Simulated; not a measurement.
Consider WSO (model structure).

The cell holds 3 atoms: 1 W, 1 S and 1 O. Cell: a = 3.005 Å, b = 3.005 Å, c = 29.449 Å, α = 90.0°, β = 90.0°, γ = 120.0°. The S of the upper face replaced by O in a single layer of WS2. Vacuum lies along c.

```xyz
3
Lattice="3.0052 0.0000 0.0000 -1.5026 2.6026 0.0000 0.0000 0.0000 29.4493" Properties=species:S:1:pos:R:3
W     1.5026    0.8675    9.7158
S     0.0000    0.0000    8.0810
O     0.0000    0.0000   10.8816
```

Method: DFT, PBE, plane-wave PAW, default files, scalar-relativistic, independent-particle optical response without local fields. Settings: response mesh 18×18×1, line width 0.1 eV, cutoff 420 eV, fixed occupations, geometry relaxed. Values taken over the cell's volume include its vacuum. Excitons and phonon-assisted transitions are missing, and so are local fields; PBE gaps are as a rule too small, which pulls the onset down and the polarisability up.

**Question.** Give the absorbance of the free sheet against photon energy at this level of theory.

Light drives vertical transitions, so the absorption sets in only above the least direct gap, 2.33 eV, apart from the broadening. The most distinct maxima of the absorbance of the free sheet, E ∥ x or y lie at 3.30, 4.20, 4.95 and 8.55 eV, the highest at 4.95 eV. It passes 3 % of its top at 2.25 eV.

The absorbance of the free sheet, E ∥ x or y has structure finer than the step of the table below, so its rows give means over 0.25 eV, whole bins alone (the curve runs from 0 to 10 eV). Peaks (eV: height): 3.300: 16.1, 4.200: 18.1, 4.950: 27.9, 8.550: 17.6.

Table of absorbance of the free sheet, E ∥ x or y by photon energy; means over each step:

| photon energy (eV) | absorbance of the free sheet, E ∥ x or y (%) |
| --- | --- |
| 1.75 | 0 |
| 2.00 | 0.00577 |
| 2.25 | 2.47 |
| 2.50 | 10.1 |
| 2.75 | 12.0 |
| 3.00 | 13.0 |
| 3.25 | 15.1 |
| 3.50 | 11.9 |
| 3.75 | 8.42 |
| 4.00 | 8.63 |
| 4.25 | 15.0 |
| 4.50 | 11.5 |
| 4.75 | 17.7 |
| 5.00 | 25.3 |
| 5.25 | 16.6 |
| 5.50 | 13.9 |
| 5.75 | 14.5 |
| 6.00 | 16.2 |
| 6.25 | 13.5 |
| 6.50 | 11.7 |
| 6.75 | 10.1 |
| 7.00 | 10.1 |
| 7.25 | 12.3 |
| 7.50 | 13.9 |
| 7.75 | 13.5 |
| 8.00 | 11.6 |
| 8.25 | 14.3 |
| 8.50 | 16.6 |
| 8.75 | 13.7 |
| 9.00 | 13.3 |
| 9.25 | 10.5 |
| 9.50 | 9.10 |
| 9.75 | 9.67 |

The run (SCF and optical response, PBE, WSO, 3 atoms, k-mesh 10×10×1, cutoff 420 eV, dense mesh 18×18×1) took 19 s on 4 threads of Intel Xeon Platinum 8488C (Sapphire Rapids), shared host.

[Logs are printed without paths, hosts, clocks, repeated set-up lines and the standing remarks that a program may print on its own settings, such as how far it seeks lower states.]

[Hosts, paths, dates, database ids (printed as entryN), source tags and the programs' standing remarks are cut or masked in the printed files.]
